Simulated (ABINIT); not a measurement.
## A GW run on RbBr (Fm-3m) in ABINIT, with inputs changed

What do changed inputs do to GW on RbBr (Fm-3m)?

Program: ABINIT 10.8.3. Level of theory: PBE and many-body steps on it, plane waves. Results are calculated unless marked as measured.

Report form: the programs' logs are mostly left out.

The database entry behind the starting cell differs from later determinations by our own check (about 0.5 % short), so it need not match the best structure at ambient conditions.

## Step 1: The structure

Symmetry: Fm-3m, No. 225, cubic system. Conventional cell: a = 6.854 Å, b = 6.854 Å, c = 6.854 Å, α = 90.00°, β = 90.00°, γ = 90.00°. Rb has 6 Br at 3.43 Å nearest. Nearest to Br lie 6 Rb at 3.43 Å. Farther neighbours and most contacts between anions are not listed.

The cell and positions come from the Crystallography Open Database and are kept as given unless a step says otherwise.

## Step 2: Screening, 4×4×4 mesh, 687 bands, screening to 304.8 eV

This step: ABINIT 10.8.3; RPA screening on PBE, plane waves, norm-conserving pseudopotentials.

The RPA dielectric matrix is built and inverted for each q.

Contents of run.abi:

```
acell 3*1.0 Angstrom
rprim 
  0.000000000000 3.427000000000 3.427000000000
  3.427000000000 0.000000000000 3.427000000000
  3.427000000000 3.427000000000 -0.000000000000
ntypat 2
znucl 37 35
natom 2
typat 1 2
xred 
  0.000000000000 0.000000000000 0.000000000000
  0.500000000000 0.500000000000 0.500000000000
pp_dirpath "pseudos"
pseudos "Rb.upf, Br.upf"
ecut 19
ngkpt 4 4 4
nshiftk 1
shiftk 0 0 0
kptopt 1
chksymbreak 0
istwfk *1
occopt 1
irdwfk 1
optdriver 3
nband 687
ecuteps 11.2
inclvkb 2
awtr 1
symchi 1
indata_prefix "in"
outdata_prefix "out"
tmpdata_prefix "tmp"
```

Command:

```bash
$ OMP_NUM_THREADS=1 mpirun -n 4 abinit run.abi > log
```

It took 11 min on 4 MPI ranks of Arm Neoverse V1, shared host; peak memory 3.8 GiB; 43 min of CPU time.

This step gave:

- ε∞ with local fields, on this mesh, along the program's q direction: 2.365
- the same without local fields: 2.844
- plasma frequency: 16.56 eV
- plane waves in the screening matrix: 941

Local fields lower ε∞ by 17 %.

## Step 3: Base

The self-energy is evaluated for the states that the input lists, and the levels follow from it, in one-shot runs by the linearised quasiparticle equation.

This step: G0W0 on PBE, plane waves, norm-conserving pseudopotentials.

Changes to run.abi since step 2:

```diff
@@ -23,8 +23,15 @@
 irdwfk 1
-optdriver 3
+optdriver 4
 nband 687
+gwcalctyp 0
+ecutsigx 19
+symsigma 1
+nkptgw 1
+kptgw 
+  0.0000000000 0.0000000000 0.0000000000
+bdgw 
+  6 12
 ecuteps 11.2
-inclvkb 2
-awtr 1
-symchi 1
+irdscr 1
+ppmodel 1
 indata_prefix "in"
```

Run time: 6.4 min. Hardware: 4 MPI ranks; peak memory 5.1 GiB; 26 min of CPU time.

Numbers from this step:

```
G0W0 gap on the points computed              : 6.894 eV
starting gap on the mesh                     : 4.364 eV
k of the valence top                         : 0, 0, 0
k of the conduction bottom                   : 0, 0, 0
Z at the valence top                         : 0.811
Z at the conduction bottom                   : 0.867
least direct G0W0 gap on the computed points : 6.894 eV
```

The gap on the mesh goes from 4.36 eV to 6.89 eV, a correction of +2.53 eV.

## Step 4: Coulomb singularity

Changes to run.abi since step 3:

```diff
@@ -36,2 +36,3 @@
 ppmodel 1
+gw_icutcoul 0
 indata_prefix "in"
```

The job ended after 6.4 min (4 MPI ranks; peak memory 5.1 GiB).

This step gave:

| Property | Result |
| --- | --- |
| G0W0 gap on the points computed | 6.774 eV |
| starting gap on the mesh | 4.364 eV |
| k of the valence top | 0, 0, 0 |
| k of the conduction bottom | 0, 0, 0 |
| Z at the valence top | 0.82 |
| Z at the conduction bottom | 0.866 |
| least direct G0W0 gap on the computed points | 6.774 eV |

Against G0W0 in ABINIT (4×4×4 mesh, 687 bands, screening to 304.8 eV, Godby-Needs plasmon pole), the gap moves by −0.120 eV.

## Step 5: The runs together

Times are wall times on 4 MPI ranks of Arm Neoverse V1, shared host, good to a factor of about two. A run's time includes the screening step that it read.

```
                run   mesh  bands  screening cutoff (eV)  DFT gap (eV)  gap on the mesh (eV)  direct (eV)  ε∞ used    time
               base  4×4×4    687                  304.8         4.364                 6.894        6.894     2.37  17 min
Coulomb singularity  4×4×4    687                  304.8         4.364                 6.774        6.774     2.37  17 min
```

## Step 6: What came out

- base: 6.894 eV
- Coulomb singularity: 6.774 eV
- known limits: not at the basis limit; no spin-orbit coupling

What this shows: Coulomb singularity: −0.120 eV against base (keys changed: gw_icutcoul). Bands and cutoff are finite, so the gap is not at the basis limit. The miss can reach some tenths of an eV and take either sign; the mesh is an error of its own. In the G0W0 runs levels were corrected at 1 k point alone, so a gap called «on the mesh» is the least over those, and an edge elsewhere would be missed. The many-body steps are scalar-relativistic: spin-orbit coupling is not in them.

[Paths, hosts, dates, memory and timing lines, banners, echoed tables and standing remarks are left out of the program output.]

[Logs are printed without paths, hosts, clocks, repeated set-up lines and the standing remarks that a program may print on its own settings, such as how far it seeks lower states.]

[Runs of the session that timed out or met a known fault of the program may be left out.]

[Hosts, paths, dates, database ids (printed as entryN), source tags and the programs' standing remarks are cut or masked in the printed files.]

[G0W0 gaps are taken among the corrected bands and points alone; a level outside them can change the order at an edge.]

[Where the unnamed code stands beside ABINIT at settings called matched, ABINIT's density can come from a denser mesh and the files from another edition; pairs whose starting gaps differed by over 0.03 eV were left out, so agreement reads better than it is.]
